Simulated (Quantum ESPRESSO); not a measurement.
# Monolayer T-TaS2, strain +2 %: surface electronic structure, part 2 of 4

How far below the vacuum do the levels of monolayer T-TaS2, strain +2 % lie, and where along the normal do they sit? The plain 1×1 cell leaves out the charge-density wave that the real sheet forms. Spin–orbit coupling is left out of the bands unless a step names it.

Quantum ESPRESSO 7.5; DFT, PBEsol, plane waves, ultrasoft GBRV pseudopotentials, scalar-relativistic.

So far: Set-up; Relaxation.

### 3. Self-consistent run

The self-consistent run comes first.

scf.in

```
&control
  calculation = 'scf'
  prefix = 'pes'
  outdir = './tmp'
  pseudo_dir = './pp'
  tprnfor = .true.
/
&system
  ibrav = 0
  nat = 3
  ntyp = 2
  ecutwfc = 40.0
  ecutrho = 200.0
  occupations = 'smearing'
  nbnd = 21
  smearing = 'fd'
  degauss = 0.00147
  nspin = 2
  starting_magnetization(2) = -0.046
/
&electrons
  conv_thr = 1.8e-08
  mixing_beta = 0.3
  electron_maxstep = 120
  mixing_mode = 'local-TF'
/
ATOMIC_SPECIES
S 32.0600 s_pbesol_v1.4.uspp.F.UPF
Ta 180.9479 ta_pbesol_v1.uspp.F.UPF
CELL_PARAMETERS angstrom
 3.416999890 0.000000000 0.000000000
 -1.708499950 2.959207330 0.000000000
 0.000000000 0.000000000 17.929999630
ATOMIC_POSITIONS crystal
S 0.333333330 0.666666670 0.582443940
Ta 0.000000000 0.000000000 0.500000000
S 0.666666670 0.333333330 0.417556060
K_POINTS automatic
12 12 1 0 0 0
```

On the command line:

```bash
> OMP_NUM_THREADS=1 mpirun -n 4 pw.x -nk 4 -in scf.in > scf.out
```

Log:

```text
[banner, memory and clock lines left out]
Program PWSCF v.7.5 starts

          URL

     Message from routine setup:
     using ibrav=0 with symmetry is DISCOURAGED, use correct ibrav instead

     G-vector sticks info

     bravais-lattice index     =            0
     lattice parameter (alat)  =       6.4572  a.u.
     unit-cell volume          =    1223.4810 (a.u.)^3
     number of atoms/cell      =            3
     number of atomic types    =            2
     number of electrons       =        25.00
     number of Kohn-Sham states=           21
     kinetic-energy cutoff     =      40.0000  Ry
     charge density cutoff     =     200.0000  Ry
     scf convergence threshold =      1.8E-08
     mixing beta               =       0.3000
     number of iterations used =            8  local-TF  mixing
     Exchange-correlation= SLA  PW   PSX  PSC
                           (   1   4  10   8   0   0   0)

     celldm(1)=   6.457194  celldm(2)=   0.000000  celldm(3)=   0.000000
     celldm(4)=   0.000000  celldm(5)=   0.000000  celldm(6)=   0.000000

     crystal axes: (cart. coord. in units of alat)
               a(1) = (   1.000000   0.000000   0.000000 )
               a(2) = (  -0.500000   0.866025   0.000000 )
               a(3) = (   0.000000   0.000000   5.247293 )

     reciprocal axes: (cart. coord. in units 2 pi/alat)
               b(1) = (  1.000000  0.577351 -0.000000 )
               b(2) = (  0.000000  1.154701  0.000000 )
               b(3) = (  0.000000 -0.000000  0.190574 )

     PseudoPot. # 1 for S  read from file:
     ./pp/s_pbesol_v1.4.uspp.F.UPF
     Pseudo is Ultrasoft + core correction, Zval =  6.0
     Generated by new atomic code, or converted to UPF format
     Using radial grid of  907 points,  6 beta functions with:
                l(1) =   0
                l(2) =   0
                l(3) =   1
                l(4) =   1
                l(5) =   2
                l(6) =   2
     Q(r) pseudized with  8 coefficients,  rinner =    1.300   1.300   1.300
                                                       1.300   1.300

     PseudoPot. # 2 for Ta read from file:
     ./pp/ta_pbesol_v1.uspp.F.UPF
     Pseudo is Ultrasoft + core correction, Zval = 13.0
     Generated by new atomic code, or converted to UPF format
     Using radial grid of  921 points,  7 beta functions with:
                l(1) =   0
                l(2) =   0
                l(3) =   1
                l(4) =   1
                l(5) =   2
                l(6) =   2
                l(7) =   3
     Q(r) pseudized with  6 coefficients,  rinner =    1.300   1.300   1.300
                                                       1.300   1.300   1.300
                                                       1.300

     atomic species   valence    mass     pseudopotential
     S                 6.00    32.06000     S ( 1.00)
     Ta               13.00   180.94790     Ta( 1.00)

     Starting magnetic structure
     atomic species   magnetization
     S               0.000
     Ta             -0.046

     12 Sym. Ops., with inversion, found

   Cartesian axes

     site n.     atom                  positions (alat units)
         1        S      tau(   1) = (  -0.0000000   0.5773500   3.0562540  )
         2        Ta     tau(   2) = (   0.0000000   0.0000000   2.6236465  )
         3        S      tau(   3) = (   0.5000000   0.2886750   2.1910390  )

     number of k points=    19  Fermi-Dirac smearing, width (Ry)=  0.0015
                       cart. coord. in units 2pi/alat
        k(    1) = (   0.0000000   0.0000000   0.0000000), wk =   0.0069444
        k(    2) = (   0.0000000   0.0962251   0.0000000), wk =   0.0416667
        k(    3) = (   0.0000000   0.1924502   0.0000000), wk =   0.0416667
        k(    4) = (   0.0000000   0.2886753   0.0000000), wk =   0.0416667
        k(    5) = (   0.0000000   0.3849004   0.0000000), wk =   0.0416667
        k(    6) = (   0.0000000   0.4811254   0.0000000), wk =   0.0416667
        k(    7) = (   0.0000000  -0.5773505   0.0000000), wk =   0.0208333
        k(    8) = (   0.0833333   0.1443376   0.0000000), wk =   0.0416667
        k(    9) = (   0.0833333   0.2405627   0.0000000), wk =   0.0833333
        k(   10) = (   0.0833333   0.3367878   0.0000000), wk =   0.0833333
        k(   11) = (   0.0833333   0.4330129   0.0000000), wk =   0.0833333
        k(   12) = (   0.0833333   0.5292380   0.0000000), wk =   0.0833333
        k(   13) = (   0.1666667   0.2886753   0.0000000), wk =   0.0416667
        k(   14) = (   0.1666667   0.3849004   0.0000000), wk =   0.0833333
        k(   15) = (   0.1666667   0.4811254   0.0000000), wk =   0.0833333
        k(   16) = (   0.1666667   0.5773505   0.0000000), wk =   0.0416667
        k(   17) = (   0.2500000   0.4330129   0.0000000), wk =   0.0416667
        k(   18) = (   0.2500000   0.5292380   0.0000000), wk =   0.0833333
        k(   19) = (   0.3333333   0.5773505   0.0000000), wk =   0.0138889

     Dense  grid:    58659 G-vectors     FFT dimensions: (  30,  30, 160)

     Smooth grid:    41723 G-vectors     FFT dimensions: (  25,  25, 144)

     Generating pointlists ...
     new r_m :   0.2976 (alat units)  1.9216 (a.u.) for type    1
     new r_m :   0.2976 (alat units)  1.9216 (a.u.) for type    2

     Initial potential from superposition of free atoms

     starting charge      24.9989, renormalised to      25.0000

     negative rho (up, down):  4.350E-02 4.772E-02
     Starting wfcs are   21 randomized atomic wfcs

     per-process dynamical memory:    72.0 Mb

     Self-consistent Calculation

     iteration #  1     ecut=    40.00 Ry     beta= 0.30
     Davidson diagonalization with overlap
     ethr =  1.00E-02,  avg # of iterations =  8.1

     Threshold (ethr) on eigenvalues was too large:
     Diagonalizing with lowered threshold

     Davidson diagonalization with overlap
     ethr =  5.25E-04,  avg # of iterations =  3.4

     negative rho (up, down):  4.402E-02 4.706E-02

     total energy              =    -190.02379153 Ry
     estimated scf accuracy    <       0.13822075 Ry

     total magnetization       =    -0.18 Bohr mag/cell
     absolute magnetization    =     0.20 Bohr mag/cell

     iteration #  2     ecut=    40.00 Ry     beta= 0.30
     Davidson diagonalization with overlap
     ethr =  5.53E-04,  avg # of iterations =  1.0

     negative rho (up, down):  4.589E-02 4.620E-02

     total energy              =    -189.99478801 Ry
     estimated scf accuracy    <       0.07390743 Ry

     total magnetization       =    -0.14 Bohr mag/cell
[...]
Davidson diagonalization with overlap
     ethr =  4.63E-08,  avg # of iterations =  3.1

     negative rho (up, down):  4.758E-02 4.759E-02

     total energy              =    -190.00520263 Ry
     estimated scf accuracy    <       0.00000097 Ry

     total magnetization       =     0.01 Bohr mag/cell
     absolute magnetization    =     0.01 Bohr mag/cell

     iteration # 12     ecut=    40.00 Ry     beta= 0.30
     Davidson diagonalization with overlap
     ethr =  3.89E-09,  avg # of iterations =  3.9

     negative rho (up, down):  4.760E-02 4.760E-02

     total energy              =    -190.00520300 Ry
     estimated scf accuracy    <       0.00000030 Ry

     total magnetization       =     0.01 Bohr mag/cell
     absolute magnetization    =     0.01 Bohr mag/cell

     iteration # 13     ecut=    40.00 Ry     beta= 0.30
     Davidson diagonalization with overlap
     ethr =  1.20E-09,  avg # of iterations =  1.8

     negative rho (up, down):  4.760E-02 4.761E-02

     total energy              =    -190.00520319 Ry
     estimated scf accuracy    <       0.00000006 Ry

     total magnetization       =     0.01 Bohr mag/cell
     absolute magnetization    =     0.01 Bohr mag/cell

     iteration # 14     ecut=    40.00 Ry     beta= 0.30
     Davidson diagonalization with overlap
     ethr =  2.52E-10,  avg # of iterations =  3.3

     negative rho (up, down):  4.760E-02 4.760E-02

     Magnetic moment per site  (integrated on atomic sphere of radius R)
     atom   1 (R=0.298)  charge=  4.3140  magn=  0.0000
     atom   2 (R=0.298)  charge=  9.5514  magn=  0.0025
     atom   3 (R=0.298)  charge=  4.3140  magn=  0.0000

     End of self-consistent calculation

 ------ SPIN UP ------------

          k = 0.0000 0.0000 0.0000 (  5289 PWs)   bands (ev):

   -69.0718 -35.4957 -35.4957 -35.4916 -14.8745 -13.2814  -6.2811  -4.3016
    -4.3016  -2.6473  -1.0841  -1.0841  -0.1859  -0.1859   0.4577   3.9380
     3.9380   4.1285   4.5393   4.9053   5.0841

          k = 0.0000 0.0962 0.0000 (  5281 PWs)   bands (ev):

   -69.0711 -35.5120 -35.4995 -35.4886 -14.7741 -13.2769  -6.1661  -4.5601
    -4.2477  -2.4103  -1.8566  -1.4806  -0.0718   0.2466   0.6959   3.5406
     3.8878   4.3253   4.7141   5.1172   5.6052

          k = 0.0000 0.1925 0.0000 (  5255 PWs)   bands (ev):

   -69.0694 -35.5567 -35.5096 -35.4801 -14.4899 -13.2636  -5.8493  -4.9893
    -4.1228  -3.1220  -2.1091  -2.0055  -0.2731   0.8643   1.1540   3.1357
     3.8436   4.7710   5.1526   5.6628   6.4633

          k = 0.0000 0.2887 0.0000 (  5251 PWs)   bands (ev):

   -69.0669 -35.6171 -35.5237 -35.4685 -14.0783 -13.2349  -5.5902  -5.1501
    -4.2964  -4.0332  -2.3285  -2.1664  -0.6272   1.3399   1.5724   3.3290
     3.9525   5.3787   5.7305   6.3357   6.5168

          k = 0.0000 0.3849 0.0000 (  5225 PWs)   bands (ev):

   -69.0645 -35.6766 -35.5376 -35.4569 -13.6729 -13.1427  -5.9918  -5.1539
    -4.5211  -4.0656  -2.5906  -2.3955  -0.9063   1.6726   1.9643   4.0895
     4.1820   5.4653   6.0902   6.2023   6.7941

          k = 0.0000 0.4811 0.0000 (  5202 PWs)   bands (ev):

   -69.0628 -35.7196 -35.5476 -35.4484 -13.4828 -12.9104  -6.6428  -5.0998
    -4.2861  -4.1547  -2.9370  -2.3380  -1.0560   1.9200   2.3230   4.3829
     4.6696   5.1624   5.3662   7.1422   7.4894

          k = 0.0000-0.5774 0.0000 (  5190 PWs)   bands (ev):

   -69.0621 -35.7351 -35.5514 -35.4453 -13.4489 -12.7711  -6.9193  -4.9353
    -4.3919  -4.1963  -2.9504  -2.3032  -1.1090   2.0252   2.4837   4.4587
     4.5880   4.7481   5.9950   6.9645   8.1721

          k = 0.0833 0.1443 0.0000 (  5257 PWs)   bands (ev):

   -69.0699 -35.5417 -35.5073 -35.4827 -14.5814 -13.2683  -5.9461  -4.8793
    -4.1767  -2.6519  -2.2080  -2.0231   0.0944   0.4078   1.1152   3.2968
     3.6955   4.6397   5.0169   5.5033   6.3189

          k = 0.0833 0.2406 0.0000 (  5264 PWs)   bands (ev):

[...]
3.6379   5.1443   5.5479   6.0879   7.1216

          k = 0.0833 0.3368 0.0000 (  5244 PWs)   bands (ev):

[...]
4.1144   5.8113   6.1031   6.5718   6.7670

          k = 0.0833 0.4330 0.0000 (  5223 PWs)   bands (ev):

[...]
4.8398   5.4649   5.9775   6.7486   7.3095

          k = 0.0833 0.5292 0.0000 (  5202 PWs)   bands (ev):

[...]
4.7817   5.2552   5.9099   7.5051   7.7590

          k = 0.1667 0.2887 0.0000 (  5239 PWs)   bands (ev):

[...]
4.0393   5.7106   6.1527   6.6548   7.0264

          k = 0.1667 0.3849 0.0000 (  5218 PWs)   bands (ev):

[...]
4.7721   6.2540   6.5686   6.8439   7.1711

          k = 0.1667 0.4811 0.0000 (  5197 PWs)   bands (ev):

[...]
5.0858   5.9427   6.3966   7.2966   7.7776

          k = 0.1667 0.5774 0.0000 (  5212 PWs)   bands (ev):

[...]
4.8408   5.9912   6.2776   7.9128   8.2522

          k = 0.2500 0.4330 0.0000 (  5192 PWs)   bands (ev):

[...]
------ SPIN DOWN ----------

[...]
k = 0.0000-0.5774 0.0000 (  5190 PWs)   bands (ev):

[...]
k = 0.0833 0.5292 0.0000 (  5202 PWs)   bands (ev):

[...]
4.7832   5.2565   5.9114   7.5060   7.7594

          k = 0.1667 0.2887 0.0000 (  5239 PWs)   bands (ev):

[...]
4.0407   5.7108   6.1531   6.6551   7.0280

          k = 0.1667 0.3849 0.0000 (  5218 PWs)   bands (ev):

[...]
4.7735   6.2547   6.5694   6.8450   7.1723

          k = 0.1667 0.4811 0.0000 (  5197 PWs)   bands (ev):

[...]
5.0873   5.9440   6.3981   7.2970   7.7778

          k = 0.1667 0.5774 0.0000 (  5212 PWs)   bands (ev):

   -69.0597 -35.7126 -35.5871 -35.4398 -13.2756 -12.8309  -6.5343  -5.2192
    -4.3272  -4.0426  -3.6649  -3.0429  -0.0269   1.8895   2.0457   3.7118
     4.8422   5.9926   6.2793   7.9135   8.2528

          k = 0.2500 0.4330 0.0000 (  5192 PWs)   bands (ev):

   -69.0603 -35.6872 -35.5956 -35.4424 -13.1371 -13.1294  -5.9491  -5.4249
    -4.4352  -4.0055  -3.9959  -2.9196   0.5849   1.0129   2.2224   3.3275
     5.1386   6.4167   6.9320   7.0524   7.6568

          k = 0.2500 0.5292 0.0000 (  5208 PWs)   bands (ev):

   -69.0594 -35.6895 -35.6206 -35.4381 -13.1151 -12.9272  -6.0795  -5.3924
    -4.8088  -3.9367  -3.8036  -3.2433   0.5822   1.4364   1.9420   3.5991
     4.7880   6.3572   7.0218   7.7115   8.6466

          k = 0.3333 0.5774 0.0000 (  5214 PWs)   bands (ev):

   -69.0591 -35.6602 -35.6601 -35.4365 -12.9821 -12.9821  -5.6430  -5.4482
    -5.4482  -3.7169  -3.7169  -3.5427   0.8897   1.5263   1.5263   4.1351
     4.1351   6.3524   8.0568   8.0569   8.1099

     the Fermi energy is    -0.1170 ev

!    total energy              =    -190.00520330 Ry
     estimated scf accuracy    <          6.9E-09 Ry
     smearing contrib. (-TS)   =      -0.00022027 Ry
     internal energy E=F+TS    =    -190.00498303 Ry

     The total energy is F=E-TS. E is the sum of the following terms:
     one-electron contribution =    -769.12323424 Ry
     hartree contribution      =     384.32146944 Ry
     xc contribution           =     -58.71532950 Ry
     ewald contribution        =     253.51211126 Ry

     total magnetization       =     0.00 Bohr mag/cell
     absolute magnetization    =     0.01 Bohr mag/cell

     convergence has been achieved in  14 iterations

     negative rho (up, down):  4.760E-02 4.760E-02

     Forces acting on atoms (cartesian axes, Ry/au):

     atom    1 type  1   force =     0.00000000    0.00000000    0.00820864
     atom    2 type  2   force =     0.00000000    0.00000000    0.00000000
     atom    3 type  1   force =     0.00000000   -0.00000000   -0.00820864

     Total force =     0.011609     Total SCF correction =     0.000070

     XML data file, charge density, pseudopotentials, collected wavefunctions

                                        0.00s GPU  (     816 calls)
```

Elapsed: 81 s, on 4 MPI ranks of Intel Xeon at 2.50GHz (Skylake/Cascade Lake), shared host; 5.3 min of CPU time.

This step gave:

- free energy: -2585.1525 eV
- Fermi energy: -0.1170 eV
- absolute magnetization: 0.01 μB
- site moments: 0, 0.0025, 0 μB

### 4. Planar potential and vacuum level

pp.x writes the bare plus Hartree potential and average.x takes its planar mean, whose flat part in the vacuum is the vacuum level.

pp.in

```
&inputpp
  prefix = 'pes'
  outdir = './tmp'
  filplot = 'v.dat'
  plot_num = 11
/
```

average.in

```
1
v.dat
1.0
400
3
3.779
```

On the command line:

```bash
> OMP_NUM_THREADS=1 pp.x -in pp.in > pp.out
> OMP_NUM_THREADS=1 average.x < average.in > average.out
```

Log:

```text
[banner, memory and clock lines left out]
Program POST-PROC v.7.5 starts

          URL

     ./tmp/pes.save/

     IMPORTANT: XC functional enforced from input :
     Exchange-correlation= PBESOL
                           (   1   4  10   8   0   0   0)
     Any further DFT definition will be discarded
     Please, verify this is what you really want

     G-vector sticks info

     negative rho (up, down):  4.760E-02 4.760E-02

     Calling punch_plot, plot_num =  11
     Writing data to file  v.dat
     Message from routine chdens:
     namelist plot not found or invalid, exiting

Note: The following floating-point exceptions are signalling: IEEE_DENORMAL
```

Wall time 5.2 s (1 MPI rank).

Numbers from this step:

| Property | Result |
| --- | --- |
| work function, upper face | 5.073 eV |
| work function, lower face | 5.073 eV |

From the Fermi level. The planar mean, electrostatic potential by z:

z (Å), planar mean, electrostatic potential (eV) and a bar from the least value:
```
      0.0        5.1 ##############################
      0.5        5.1 ##############################
      1.0        5.1 ##############################
      1.5        5.1 ##############################
      2.0        5.1 ##############################
      2.5        5.1 ##############################
      3.0        5.1 ##############################
      3.5        5.1 ##############################
      4.0        5.1 ##############################
      4.5        5.1 ##############################
      5.0        5.1 ##############################
      5.5        5.0 ##############################
      6.0        4.7 #############################
      6.5        3.1 ###########################
      7.0       -3.9 ##############
      7.5      -12.0 
      8.0       -7.9 #######
      8.5       -6.9 #########
      9.0       -7.0 #########
      9.5       -6.8 #########
     10.0       -8.7 ######
     10.5      -11.7 #
     11.0       -2.3 #################
     11.5        3.5 ###########################
     12.0        4.8 #############################
     12.5        5.0 ##############################
     13.0        5.1 ##############################
     13.5        5.1 ##############################
     14.0        5.1 ##############################
     14.5        5.1 ##############################
     15.0        5.1 ##############################
     15.5        5.1 ##############################
     16.0        5.1 ##############################
     16.5        5.1 ##############################
     17.0        5.1 ##############################
     17.5        5.1 ##############################
```

(Continued in part 3 of 4.)

[Logs are printed without paths, hosts, clocks, repeated set-up lines and the standing remarks that a program may print on its own settings, such as how far it seeks lower states.]

[Hosts, paths, dates, database ids (printed as entryN), source tags and the programs' standing remarks are cut or masked in the printed files.]

[Maps of the electrostatic potential energy from the unnamed code leave out the sawtooth potential of an applied field or a dipole correction, so their vacuum need not be flat; work functions include it.]
